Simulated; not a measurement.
## Debugging a many-body input for Sn2S3 (Ottemannite)

A first try at the G0W0 gap of Sn2S3 (Ottemannite), what the program said, and an input that works.

Calculated with an electronic-structure code; G0W0 on r2SCAN, plane waves, PAW.

### Step 1. The starting structure

The structure is orthorhombic, space group Pnma (No. 62). Conventional cell: a = 8.878 Å, b = 3.751 Å, c = 14.020 Å, α = 90.00°, β = 90.00°, γ = 90.00°. Nearest to Sn lie 6 S at 2.50 to 2.60 Å. Nearest to Sn lie 4 S at 2.65 to 3.14 Å. S has 4 Sn at 2.57 to 3.14 Å nearest. Nearest to S lie 3 Sn at 2.56 to 2.77 Å. S has 3 Sn at 2.50 to 2.65 Å nearest. Farther neighbours and most contacts between anions are not listed.

The cell and positions come from the Crystallography Open Database and are kept as given unless a step says otherwise. The default PAW set here is soft_2. Its files were made with PBE.

### Step 2. First try

The input, input.yaml:

```yaml
crystal:
  lattice:
    - [8.878, 0.0, 0.0]
    - [0.0, 3.751, 0.0]
    - [0.0, 0.0, 14.02]
  atoms:
    - { symbol: Sn, position: [0.16494, 0.25, 0.05195] }
    - { symbol: Sn, position: [0.33506, 0.75, 0.55195] }
    - { symbol: Sn, position: [0.66494, 0.25, 0.44805] }
    - { symbol: Sn, position: [0.83506, 0.75, 0.94805] }
    - { symbol: Sn, position: [0.48509, 0.75, 0.16936] }
    - { symbol: Sn, position: [0.01491, 0.25, 0.66936] }
    - { symbol: Sn, position: [0.98509, 0.75, 0.33064] }
    - { symbol: Sn, position: [0.51491, 0.25, 0.83064] }
    - { symbol: S, position: [0.98047, 0.75, 0.1064] }
    - { symbol: S, position: [0.51953, 0.25, 0.6064] }
    - { symbol: S, position: [0.48047, 0.75, 0.3936] }
    - { symbol: S, position: [0.01953, 0.25, 0.8936] }
    - { symbol: S, position: [0.33879, 0.75, 0.99524] }
    - { symbol: S, position: [0.16121, 0.25, 0.49524] }
    - { symbol: S, position: [0.83879, 0.75, 0.50476] }
    - { symbol: S, position: [0.66121, 0.25, 0.00476] }
    - { symbol: S, position: [0.28631, 0.25, 0.21246] }
    - { symbol: S, position: [0.21369, 0.75, 0.71246] }
    - { symbol: S, position: [0.78631, 0.25, 0.28754] }
    - { symbol: S, position: [0.71369, 0.75, 0.78754] }
kpoints:
  mp_grid: { grid: [2, 4, 2] }
hamiltonian:
  xc: r2scan
scf:
  occupations: { method: fixed }
gw:
  n_empty_bands: 758
  ecut_chi: 10
  qp_bands: [v4, c4]
  qp_kpoints: band_edges
  screening: { model: contour_deformation }
```

On the command line:

```sh
> dft run input.yaml --threads 24 --pin off --max-ram 82944MiB --backend cuda --events-out ev --progress --plain --runs-dir out --devices 1 --max-vram 78GiB
```

Numbers of over 12 decimals in the logs are rounded to 6 here.

The program printed:

```text
GPUs: using 1 of 1 available (devices: 1).
Engine: dft, aarch64-unknown-linux-gnu
Pseudopotentials: kind: paw
Pseudopotential: Sn, paw, valence charge 14, recommended cutoff 500 eV (meta_gga), Sn.paw
Pseudopotential: S, paw, valence charge 6, recommended cutoff 500 eV (meta_gga), S.paw
Functional definition: r2SCAN
  parameter k0 = 0.174
  parameter k1 = 0.065
  parameter a1 = 4.9479
  exchange = r2scan_x(k0 = k0, k1 = k1, a1 = a1)
  correlation = r2scan_c
[...]
Crystal: 20 atoms, lattice volume = 466.885 Å³
Basis set: ecut = 500 eV, 11863 PW (Γ), exchange–correlation on 288×120×432 points (64 copies of the dense FFT grid, shifted against one another)
Bands: 112, of which v1, the nominal top of the filled ones, is band 92 counted from 1 (91 counted from 0)
Symmetry: 8 space group operations
Space group: Pnma (ITA 62), of the structure as read, at distance tolerance 7.8e-5 Å
k-points: 12 of 16
Non-local potential: Sn, projectors of the file, l = 0: 2, l = 1: 2, l = 2: 2, l = 3: 2
Non-local potential: S, projectors of the file, l = 0: 2, l = 1: 2, l = 2: 2
PAW form: soft (Blöchl's): semilocal exchange-correlation on the pseudo side does not see the compensation charge
PAW frozen core: Sn, regenerated for the run's functional (the file was generated under x = pbe(κ = 0.804, μ = 0.219515), c = pbe(β = 0.066725))
PAW frozen core: S, regenerated for the run's functional (the file was generated under x = pbe(κ = 0.804, μ = 0.219515), c = pbe(β = 0.066725))
PAW one-centre angular grid: Sn, 590 points (default); XC on 249 of its mesh's 2787 points in the sphere
PAW one-centre angular grid: S, 302 points (default); XC on 160 Gauss nodes
Initial density: superposition of atomic densities (neutral atoms: chi_scale 0, normalization atom), corrected by the library's trained network
Initial wavefunctions: pseudopotential atomic-orbital guess
[...]
Functional: x = r2scan, c = r2scan; τ floored in thin density (d = 2e-4 eV/Å³)
SCF iter   1: F=—  HF=-59188.377575 eV  |F-HF|=—  |Δ(HF+E_count)|=         —  Δρ=6.36e-3  dr2=1.87e-1  dr2_τ=8.42e-2  ethr=1.77e-3  ⟨swp⟩=4.8  Hψ=4482  notcnv=0  defer=205
preconditioner: auto → Resta (q_TF=auto, 2.336 Å⁻¹)  ε∞=3.0  [insulator: Δε(μ)=0.954 eV  Ē_g=16.560 eV  n_scr=110 (ndim 8)  ℏωp=23.3 eV  f_vac=0.007  ε∞_Penn≈3.0]
SCF iter   2: F=—  HF=-59188.538108 eV  |F-HF|=—  |Δ(HF+E_count)|=   1.61e-1  Δρ=3.45e-3  dr2=4.58e-2  dr2_τ=7.31e-4  ethr=1.02e-4  ⟨swp⟩=3.0  Hψ=2618  notcnv=0  defer=212
SCF iter   3: F=—  HF=-59188.536886 eV  |F-HF|=—  |Δ(HF+E_count)|=   1.22e-3  Δρ=8.55e-4  dr2=2.74e-3  dr2_τ=1.90e-4  ethr=2.49e-5  ⟨swp⟩=2.2  Hψ=1637  notcnv=0  defer=212
SCF iter   4: F=—  HF=-59188.536773 eV  |F-HF|=—  |Δ(HF+E_count)|=   1.13e-4  Δρ=1.73e-4  dr2=1.70e-4  dr2_τ=1.27e-5  ethr=1.49e-6  ⟨swp⟩=2.7  Hψ=2176  notcnv=0  defer=212
SCF iter   5: F=—  HF=-59188.536824 eV  |F-HF|=—  |Δ(HF+E_count)|=   5.06e-5  Δρ=7.03e-5  dr2=4.06e-5  dr2_τ=1.87e-6  ethr=9.25e-8  ⟨swp⟩=2.0  Hψ=1604  notcnv=0  defer=194
SCF iter   6: F=—  HF=-59188.536830 eV  |F-HF|=—  |Δ(HF+E_count)|=   5.88e-6  Δρ=2.35e-5  dr2=5.83e-6  dr2_τ=2.52e-7  ethr=2.20e-8  ⟨swp⟩=2.0  Hψ=1648  notcnv=0  defer=188
SCF iter   7: F=—  HF=-59188.536830 eV  |F-HF|=—  |Δ(HF+E_count)|=   8.63e-7  Δρ=6.46e-6  dr2=3.23e-7  dr2_τ=1.16e-8  ethr=3.17e-9  ⟨swp⟩=2.0  Hψ=1613  notcnv=0  defer=188
SCF iter   8: F=-59188.536831 eV  HF=-59188.536831 eV  |F-HF|=4.84e-9  |Δ(HF+E_count)|=   1.01e-7  Δρ=1.90e-6  dr2=2.87e-8  dr2_τ=2.03e-9  ethr=5.43e-11  ⟨swp⟩=13.2  Hψ=6618  notcnv=0
SCF 1 converged in 8 iterations: F = -59188.536831 eV  dr2 = 2.87e-8
[...]
NSCF: frozen V_eff on 12 k-points
[...]
NSCF: frozen V_eff on 12 k-points
[...]
SCF converged after 8 iterations
[...]
3    96      9.5518   -11.2285    -2.9550   -15.2791  0.8056    10.6673    10.6473  root
     4    89      6.0375   -17.4901     2.5363   -15.1840  0.7935     6.2666     6.2677  root
     4    90      6.0375   -17.4901     2.5363   -15.1840  0.7935     6.2666     6.2677  root
     4    91      6.5616   -16.3561     2.0248   -14.6931  0.8043     6.9216     6.9233  root
     4    92      6.5616   -16.3561     2.0248   -14.6931  0.8043     6.9216     6.9233  root
     4    93      8.8003   -10.9679    -2.7095   -14.6798  0.8126     9.8165     9.8025  root
     4    94      8.8003   -10.9679    -2.7095   -14.6798  0.8126     9.8165     9.8025  root
     4    95      9.0055   -10.7786    -2.7685   -14.5373  0.8094    10.0082     9.9956  root
     4    96      9.0055   -10.7786    -2.7685   -14.5373  0.8094    10.0082     9.9956  root
     5    89      6.0427   -17.9816     2.7078   -15.4892  0.7930     6.2572     6.2581  root
     5    90      6.0427   -17.9816     2.7078   -15.4892  0.7930     6.2572     6.2581  root
     5    91      6.5692   -16.5809     2.0204   -14.9278  0.8050     6.9347     6.9365  root
     5    92      6.5692   -16.5809     2.0204   -14.9278  0.8050     6.9347     6.9365  root
     5    93      8.4156   -10.6808    -2.5843   -14.1945  0.8169     9.3682     9.3450  root ?
     5    94      8.4156   -10.6808    -2.5843   -14.1945  0.8169     9.3682     9.3450  root ?
     5    95      9.3957   -10.5179    -2.9086   -14.4005  0.8047    10.3825    10.3696  root
[...]
7    93      8.4438   -10.6762    -2.6737   -14.2749  0.8153     9.3973     9.3689  root ?
     7    94      8.4438   -10.6762    -2.6737   -14.2749  0.8153     9.3973     9.3689  root ?
[...]
11    92      6.2014   -17.1559     2.3193   -15.1375  0.7984     6.5006     6.5022  root
    11    93      8.8984   -10.9025    -2.7157   -14.6132  0.8132     9.9108     9.8934  root
    11    94      8.8984   -10.9025    -2.7157   -14.6132  0.8132     9.9108     9.8934  root
    11    95      8.8984   -10.9025    -2.7157   -14.6132  0.8132     9.9108     9.8934  root
    11    96      8.8984   -10.9025    -2.7157   -14.6132  0.8132     9.9108     9.8934  root
```

Elapsed: 32 s, on 1 × NVIDIA GB200 (shared by 2 runs) with 24 threads of Arm Neoverse V2, shared host; peak memory 7.3 GiB; 2 min of CPU time.

Reading the cycles: dr2 is the Hartree energy of the density residual (eV), the measure of convergence; HF is the Harris–Foulkes estimate of the energy, which meets the free energy F at convergence.

**What went wrong?**

The run ended normally, though the input holds a fault or crude settings.

The fault: screening cutoff of 10 eV. Nearly all local fields and short-range correlation are left out.

It printed a gap of 1.37 eV, which is an artefact of the settings.

### Step 3. A better input

G0W0 replaces the xc potential by the self-energy, built once from these orbitals. Only a window of levels is corrected, while the sums run over the empty bands that the input names.

Changes to input.yaml since step 2:

```diff
@@ -33,4 +33,4 @@
 gw:
-  n_empty_bands: 758
-  ecut_chi: 10
+  n_empty_bands: 420
+  ecut_chi: 54
   qp_bands: [v4, c4]
```

The program printed:

```text
GPUs: using 1 of 1 available (devices: 1).
[...]
Crystal: 20 atoms, lattice volume = 466.885 Å³
Basis set: ecut = 500 eV, 11863 PW (Γ), exchange–correlation on 288×120×432 points (64 copies of the dense FFT grid, shifted against one another)
Bands: 112, of which v1, the nominal top of the filled ones, is band 92 counted from 1 (91 counted from 0)
[... 1 set-up line as in the run before ...]
[...]
k-points: 12 of 16
[...]
SCF iter   1: F=—  HF=-59188.377575 eV  |F-HF|=—  |Δ(HF+E_count)|=         —  Δρ=6.36e-3  dr2=1.87e-1  dr2_τ=8.42e-2  ethr=1.77e-3  ⟨swp⟩=4.8  Hψ=4482  notcnv=0  defer=205
[...]
SCF iter   8: F=-59188.536831 eV  HF=-59188.536831 eV  |F-HF|=4.84e-9  |Δ(HF+E_count)|=   1.01e-7  Δρ=1.90e-6  dr2=2.87e-8  dr2_τ=2.03e-9  ethr=5.43e-11  ⟨swp⟩=13.2  Hψ=6618  notcnv=0
SCF 1 converged in 8 iterations: F = -59188.536831 eV  dr2 = 2.87e-8
[...]
NSCF: frozen V_eff on 12 k-points
[...]
G₀W₀ screening: q 1/12
[...]
SCF converged after 8 iterations
[...]
3    96      9.5518   -11.2285    -3.3275   -15.2791  0.7680    10.2906    10.2748  root
     4    89      6.0375   -17.4901     2.3604   -15.1840  0.7465     6.0916     6.0917  root
     4    90      6.0375   -17.4901     2.3604   -15.1840  0.7465     6.0916     6.0917  root
     4    91      6.5616   -16.3561     1.6485   -14.6931  0.7642     6.5471     6.5471  root
     4    92      6.5616   -16.3561     1.6485   -14.6931  0.7642     6.5471     6.5471  root
     4    93      8.8003   -10.9679    -3.0477   -14.6798  0.7774     9.4720     9.4644  root
     4    94      8.8003   -10.9679    -3.0477   -14.6798  0.7774     9.4720     9.4644  root
     4    95      9.0055   -10.7786    -3.1019   -14.5373  0.7730     9.6694     9.6622  root
[...]
11    93      8.8984   -10.9025    -3.0474   -14.6132  0.7780     9.5709     9.5618  root
    11    94      8.8984   -10.9025    -3.0474   -14.6132  0.7780     9.5709     9.5618  root
    11    95      8.8984   -10.9025    -3.0474   -14.6132  0.7780     9.5709     9.5618  root
    11    96      8.8984   -10.9025    -3.0474   -14.6132  0.7780     9.5709     9.5618  root
```

The job ended after 21 s (1 × NVIDIA GB200 (shared by 2 runs) with 24 threads; peak memory 5.1 GiB).

Numbers from this step:

```yaml
bands_summed: 512
rpa_eps_infinity_on_this_mesh_eigenvalues: 8.264, 8.282, 8.516
plane_waves_in_the_screening_matrix: 423
q_points_in_the_mesh: 16
g0w0_gap_on_the_mesh: 1.392 eV
k_of_the_valence_top: 0, 0, 0
k_of_the_conduction_bottom: 0, 0, -0.5
starting_gap_on_the_mesh: 0.8819 eV
z_at_the_valence_top: 0.7678
z_at_the_conduction_bottom: 0.7838
least_direct_g0w0_gap_on_the_computed_points: 1.415 eV
```

The gap on the mesh goes from 0.88 eV to 1.39 eV, a correction of +0.51 eV, though a band edge has moved to another state.

### Step 4. Results

* first try: converged after 32 s
* better run: G0W0 gap on the mesh 1.39 eV (2×4×2 mesh, 420 empty bands, screening to 54 eV)

In words: The second run differs in: empty bands and screening cutoff (eV). Bands and cutoff are finite, so the gap is not at the basis limit. The miss can reach some tenths of an eV and take either sign; the mesh is an error of its own. The 2×4×2 mesh is coarse for this cell (its supercell is 15 Å along the shortest edge). The RPA ε∞ on it, from the r2SCAN start, is 8.26, 8.28 and 8.52; such meshes misread the long-range screening, most where the gap is narrow. The many-body steps are scalar-relativistic: spin-orbit coupling is not in them.

[Paths, hosts, dates, memory and timing lines, banners, echoed tables and standing remarks are left out of the program output.]

[Logs are printed without paths, hosts, clocks, repeated set-up lines and the standing remarks that a program may print on its own settings, such as how far it seeks lower states.]

[Runs of the session that timed out or met a known fault of the program may be left out.]

[Cells called generated may have been cut or substituted from an entry of the Crystallography Open Database or the Materials Project.]

[Hosts, paths, dates, database ids (printed as entryN), source tags and the programs' standing remarks are cut or masked in the printed files.]
